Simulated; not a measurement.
# C (Fd-3m): Cu_C, q = −1, part 2 of 2

How does the lattice of C (Fd-3m) respond to Cu_C at charge −1, and which states lie at the filling edge? The model is a cell of 128 host atoms with 1 C taken out and 1 Cu put in.

Plane-wave PAW DFT, PBEsol; relaxation and single points of a defect supercell at fixed charge in a uniform background.

So far: The starting structure; Geometry, PBEsol.

### Step 3. Single point

Level of this step: plane-wave PAW DFT, PBEsol; single point of a charged defect supercell on the structure relaxed with PBEsol; PAW set soft_1.

The relaxed structure is kept and the sampling changed to a 2×2×2 shifted mesh. This run also reports how far each state near the gap is spread.

The sampling is now a 2×2×2 shifted mesh.

qm1.point/input.yaml reads:

```yaml
crystal:
  checkpoint: "../qm1.relax.run"
  host: checkpoint
total_charge: -1
basis:
  ecutwfc: 420
  xc_grid: 2
hamiltonian:
  xc: pbesol
  pseudopotentials: { kind: paw, paw: { folder: soft_1 }, xc_functional: pbe }
kpoints:
  mp_grid: { grid: [2, 2, 2], shift: [0.5, 0.5, 0.5] }
scf:
  occupations: { method: fermi_dirac, width: 0.01 }
  max_iter: 80
output:
  forces: true
  eigenvalues: true
  charged_corrections:
    epsilon: 5.87
    static_epsilon: 5.87
    defect_position: [0.5, 0.5, 0.5]
  eigenstates: { localisation: true }
  populations: true
  band_densities: [{ bands: [v1, v1] }, { bands: [c1, c1] }]
  write_density: true
  write_potential: true
  volumetric_format: npy
  elf: true
checkpoint:
  read: "../qm1.relax.run"
  write: "../qm1.point.run"
  compress: false
  write_wavefunctions: false
  write_every: 100000
```

On the command line:

```bash
dft run input.yaml --threads 4 --pin off --max-ram 15073MiB --backend cpu --events-out ev --progress --plain --runs-dir out
```

Numbers of over 12 decimals in the logs are rounded to 6 here.

What it wrote:

```text
[...]
crystal.checkpoint: the structure is that of <dir>, a `relax` run, at its step 9: its result, under pbesol at a charge of -1 e; 128 atoms read, 0 with a starting moment; crystal.structure_sha256 for this input is
[...]
Crystal: 128 atoms, lattice volume = 718.100 Å³
Basis set: ecut = 420 eV, 14163 PW (Γ), exchange–correlation on 144×144×144 points (8 copies of the dense FFT grid, shifted against one another)
Bands: 392, of which v1, the nominal top of the filled ones, is band 264 counted from 1 (263 counted from 0)
Symmetry: 1 space group operations
[...]
k-points: 4 of 8 (time reversal used)
[...]
Stability of the state it starts from, as read at its close in the unpolarized treatment: not read negative (Ritz values of 1 − χ₀K, real part plus size of imaginary part, from 1.2 to 6.2, by its mixing steps under no symmetry)
[...]
iter 1 solved again at ethr=4.72e-5 eV; its pass at ethr=3.10e-3 eV (dr2=2.49e-1 eV) is discarded
[...]
SCF iter   8: F=-37890.892790 eV  HF=-37890.892790 eV  |F-HF|=4.69e-8  |Δ(HF+E_count)|=   3.17e-7  Δρ=2.49e-6  dr2=5.57e-8  ethr=1.89e-11  ⟨swp⟩=12.0  Hψ=10664  notcnv=0
SCF 1 converged in 8 iterations: F = -37890.892790 eV  dr2 = 5.57e-8
[...]
SCF converged after 8 iterations
Free energy (F): -37890.892790 eV
[...]
Internal energy: -37890.892625 eV  (E = F + TS)
E sigma→0 (E₀):  -37890.892708 eV
Entropy (-TS):   -0.000165 eV (-0.001 meV/atom)
Fermi energy:    15.716919 eV
[...]
--- Forces (eV/Å), atoms counted from 1 ---
  atom   1  C      0.03506695     0.03686368     0.03701168
  atom   2  C     -0.02126764    -0.04274973    -0.04287371
  [... 51 atoms left out ...]
  atom  54  C      0.17611549     0.17169338     0.14919537
  atom  55  C      0.08032193    -0.14092509    -0.00424586
  [... 5 atoms left out ...]
  atom  61  C      0.07990464    -0.00253704    -0.13069496
  [... 16 atoms left out ...]
  atom  78  C      0.02552710     0.10606557     0.17902180
  [... 4 atoms left out ...]
  atom  83  C      0.04743809     0.01034641    -0.03691394
  atom  84  C      0.01038432     0.18568792     0.11204693
  atom  85  Cu    -0.03567463    -0.13169710    -0.10903844
  atom  86  C     -0.15479464    -0.03299933    -0.03724302
  [... 22 atoms left out ...]
  atom 109  C      0.00627477     0.03594522    -0.09854480
  [... 5 atoms left out ...]
  atom 115  C      0.00653793    -0.10507162     0.03756819
  [... 13 atoms left out ...]
  max |Σ_I F_I| component: 7.85e-5 eV/Å
--- Charged-cell corrections in eV (Makov–Payne, q = -1.000 e, ε = 5.870) ---
[...]
E_corr1          = +0.395605  (monopole, q²α_M/2εL)
[...]
--- Band table (eV) ---
[...]
[... further k-points left out ...]
--- Löwdin populations: 128 sites ---
  site symbol       q [e]
     0      C      3.9923
     1      C      3.9925
  [... 51 atoms left out ...]
    53      C      4.2811
    54      C      3.9972
  [... 5 atoms left out ...]
    60      C      3.9971
  [... 16 atoms left out ...]
    77      C      4.3054
  [... 4 atoms left out ...]
    82      C      3.9951
    83      C      4.3039
    84     Cu     17.9252
    85      C      4.3116
  [... 22 atoms left out ...]
   108      C      3.9973
  [... 5 atoms left out ...]
   114      C      3.9974
  [... 13 atoms left out ...]
  spilling = 0.003540 (of n_electrons = 528.000000)
--- Band densities, each state counted as filled ---
  window                                       electrons  max residual (eV)  cut levels
  bands: [v1, v1]                               2.000000             3.2e-9           0
  bands: [c1, c1]                               2.000000             1.2e-4           0
```

The job ended after 2.6 min (4 threads of Arm Neoverse V1, shared host; peak memory 5.1 GiB; 9.6 min of CPU time).

Under PBEsol at a 2×2×2 shifted mesh the largest force component on this structure is 0.19 eV/Å, so it isn't at rest in these settings.

States next to the filling edge at the first k-point, on the run's own zero (eigenstates.tsv). The participation number counts the atoms that a state is spread over, of 128; bands count from 0.

| spin | band | energy (eV) | occupation | participation | largest share on | share |
| --- | --- | --- | --- | --- | --- | --- |
| both | 258 | 12.425 | 2.00 | 91.3 | Cu85 | 0.05 |
| both | 259 | 12.814 | 2.00 | 120.5 | Cu85 | 0.02 |
| both | 260 | 13.261 | 2.00 | 118.9 | Cu85 | 0.02 |
| both | 261 | 13.281 | 2.00 | 117.8 | Cu85 | 0.02 |
| both | 262 | 15.453 | 2.00 | 7.1 | Cu85 | 0.27 |
| both | 263 | 15.656 | 2.00 | 7.5 | Cu85 | 0.26 |
| both | 264 | 16.039 | 0.00 | 9.1 | Cu85 | 0.25 |
| both | 265 | 18.172 | 0.00 | 118.2 | C31 | 0.01 |
| both | 266 | 18.219 | 0.00 | 117.3 | C96 | 0.01 |
| both | 267 | 18.242 | 0.00 | 113.4 | C43 | 0.02 |
| both | 268 | 18.259 | 0.00 | 114.6 | C119 | 0.01 |

Under PBEsol at the first k-point of a 2×2×2 shifted mesh, the highest filled state is spread over 7 of 128 atoms, and the lowest empty one, 0.38 eV above it, is spread over 9 of 128 atoms.

Löwdin populations of the atoms near the centre, and their excess over far atoms of the same element, which can also hold differences between inequivalent host sites (the log counts sites from 0):

| atom | distance from the centre (Å) | electrons | excess |
| --- | --- | --- | --- |
| Cu85 | 0.02 | 17.925 | - |
| C54 | 1.76 | 4.281 | 0.289 |
| C84 | 1.77 | 4.304 | 0.311 |
| C78 | 1.77 | 4.305 | 0.313 |
| C86 | 1.78 | 4.312 | 0.319 |
| C115 | 2.52 | 3.997 | 0.005 |
| C109 | 2.52 | 3.997 | 0.005 |
| C55 | 2.52 | 3.997 | 0.005 |

Smooth density of the highest filled band in the ac plane at fractional y = 0.500, through the centre, with atoms of C and Cu within 0.45 Å of it.

Ten steps, logarithmic in the rise over the least value, from '_' (0.00 × 1e-1 Å⁻³) to '@' (9.81 × 1e-1 Å⁻³), each cell a mean:
```
____________________________..__________________________
________________________________________________________
________________________________________________________
______....__________________......______________________
______......________________..::..______________________
____________________________......______________________
____________....____________......______________________
____________......__________........____________________
__________........::..::::::::::........________________
____....____......----::====--====::....____....________
____..::..__......--==--++##**--====......__::::..__....
....__..........__::----==@@@@**--==::__....::::..__....
__________..________::--==##@@##==--::..______..________
______________________..--==++++----::..________________
________________________..::::::::::..__________________
____________________________::--==--..________..________
____________________________....::::..__________________
____________________________....______....______________
____________________________....____________..__________
____________________________....____________....________
____________________________..::..__________....________
______________________________....__________....________
________________________________________________________
____________________________..__________________________
```
Columns run along a (10.1 Å), rows up along c (10.1 Å). Atoms in or near the plane, at fractional coordinates: C at (0.00, 0.00), C at (0.00, 0.25), C at (0.00, 0.50), C at (0.00, 0.75), C at (0.25, 0.00), C at (0.25, 0.25), C at (0.24, 0.50), C at (0.25, 0.75), C at (0.50, 0.00), C at (0.50, 0.25), Cu at (0.50, 0.50), C at (0.50, 0.75), C at (0.75, 0.00), C at (0.75, 0.25) and more.

Smooth density of the lowest empty band in the ac plane at fractional y = 0.500, through the centre, with atoms of C and Cu within 0.45 Å of it.

Ten steps, logarithmic in the rise over the least value, from '_' (0.00 × 1e-1 Å⁻³) to '@' (9.67 × 1e-1 Å⁻³), each cell a mean:
```
....______________________......______________________..
....__________________________..________________________
____________________________..__________________________
____..::::..____......____....::..______________________
____..::::::..__......____..::::::..____________________
______........______________......______________________
____________....____________....________________________
__________......____........__......____________________
____________......::----------::....____________________
______..________::====--====--====::____________________
______......__..::====::==**++------::..........________
________..____....::::::**@@@@##==::::....______________
______________________..==##%%##++::..__________________
________________________::----------..__________________
________________________..::--====--::__________________
__________________________..::====--::__________________
______________________________......____________________
____________________________..............______________
__________________________........::::........__________
__________________________..::..____....____::..________
____________________________..::..__________::::..______
______________________________..::..________..::..______
____________________________..______________________....
____________________________....____________________....
```
Columns run along a (10.1 Å), rows up along c (10.1 Å). Atoms in or near the plane, at fractional coordinates: C at (0.00, 0.00), C at (0.00, 0.25), C at (0.00, 0.50), C at (0.00, 0.75), C at (0.25, 0.00), C at (0.25, 0.25), C at (0.24, 0.50), C at (0.25, 0.75), C at (0.50, 0.00), C at (0.50, 0.25), Cu at (0.50, 0.50), C at (0.50, 0.75), C at (0.75, 0.00), C at (0.75, 0.25) and more.

ELF in the ac plane at fractional y = 0.500, through the centre, with atoms of C and Cu within 0.45 Å of it. It is the smooth field of the valence electrons, not physical close to the nuclei.

Values, 13 rows by 16 columns, each cell a mean:
```
0.55 0.55 0.21 0.42 0.54 0.57 0.21 0.41 0.55 0.56 0.21 0.42 0.56 0.55 0.21 0.42
0.67 0.64 0.38 0.30 0.67 0.66 0.36 0.32 0.67 0.65 0.38 0.31 0.67 0.65 0.37 0.31
0.68 0.67 0.79 0.55 0.68 0.66 0.78 0.58 0.66 0.67 0.78 0.56 0.66 0.67 0.78 0.54
0.42 0.56 0.31 0.45 0.42 0.57 0.34 0.45 0.39 0.57 0.31 0.45 0.41 0.56 0.33 0.45
0.72 0.65 0.21 0.38 0.71 0.62 0.17 0.20 0.62 0.69 0.34 0.24 0.69 0.68 0.25 0.27
0.72 0.61 0.74 0.55 0.70 0.67 0.38 0.19 0.30 0.60 0.70 0.59 0.67 0.63 0.74 0.56
0.34 0.60 0.52 0.43 0.39 0.56 0.35 0.28 0.44 0.26 0.46 0.47 0.31 0.64 0.49 0.47
0.74 0.65 0.16 0.31 0.75 0.61 0.16 0.17 0.23 0.23 0.16 0.24 0.72 0.67 0.18 0.27
0.70 0.60 0.65 0.50 0.69 0.60 0.65 0.47 0.61 0.60 0.57 0.48 0.70 0.61 0.65 0.50
0.39 0.67 0.63 0.47 0.40 0.67 0.63 0.47 0.40 0.63 0.60 0.48 0.39 0.66 0.63 0.48
0.69 0.60 0.15 0.36 0.69 0.60 0.15 0.37 0.68 0.57 0.16 0.34 0.66 0.61 0.16 0.35
0.67 0.62 0.51 0.40 0.66 0.61 0.51 0.41 0.66 0.61 0.51 0.40 0.66 0.63 0.52 0.40
0.54 0.70 0.74 0.52 0.55 0.70 0.74 0.51 0.54 0.69 0.74 0.51 0.54 0.69 0.74 0.51
```
Columns run along a (10.1 Å), rows up along c (10.1 Å). Atoms in or near the plane, at fractional coordinates: C at (0.00, 0.00), C at (0.00, 0.25), C at (0.00, 0.50), C at (0.00, 0.75), C at (0.25, 0.00), C at (0.25, 0.25), C at (0.24, 0.50), C at (0.25, 0.75), C at (0.50, 0.00), C at (0.50, 0.25), Cu at (0.50, 0.50), C at (0.50, 0.75), C at (0.75, 0.00), C at (0.75, 0.25) and more.

### Step 4. Summary of results

```
charge                                                                 : −1
total moment                                                           : none, the run has no spin polarisation
energy gained in the first finished relaxation of this state as set up : 14.16 eV, from the randomly displaced start
largest displacement from the ideal sites                              : 0.25 Å
neighbours of Cu85                                                     : C 1.77, C 1.77, C 1.77, C 1.77, C 2.51, C 2.51, C 2.52, C 2.52, C 2.52, C 2.52, C 2.53, C 2.53, C 2.57 Å
correction by place-levels, image charge and alignment (PBEsol)        : 0.20 eV
move of Cu85 off its site                                              : 0.01 Å
highest filled state at the first k-point                              : spread over 7 of 128 atoms
lowest empty state at the first k-point                                : 0.38 eV above it, spread over 9 of 128 atoms
```

**Reading.** At charge −1 the cell relaxes by 14.16 eV from its start (a figure that depends in part on that start) in its first finished relaxation; after the last one (PBEsol) atoms stand up to 0.25 Å from the ideal sites; at the first k-point the highest filled state is spread over 7 of 128 atoms and the lowest empty one lies 0.38 eV above it. place-levels (PBEsol) holds charge −1 at 2 μB (lowest) and 0 μB (0.01 eV over the lowest), and puts (0/−1) at 2.01 eV above the valence top, with a gap of 4.02 eV. The energy fell by 14.159 eV from the randomly displaced start; against the sites as typed, C86 ends farthest off, by 0.25 Å, once the mean shift is taken out. Keep in mind: PBEsol makes the gap too small and tends to spread out bound carriers; force components of up to 0.19 eV/Å remain in a run at the final settings.

[Logs are printed without paths, hosts, clocks, repeated set-up lines and the standing remarks that a program may print on its own settings, such as how far it seeks lower states.]

[Hosts, paths, dates, database ids (printed as entryN), source tags and the programs' standing remarks are cut or masked in the printed files.]

[A defect's name tells the site on which it was built; relaxed atoms can leave that site.]

[For some hosts the program warned that the k-mesh of the response run may be too coarse for force constants and the static dielectric constant; such warnings are not shown here.]
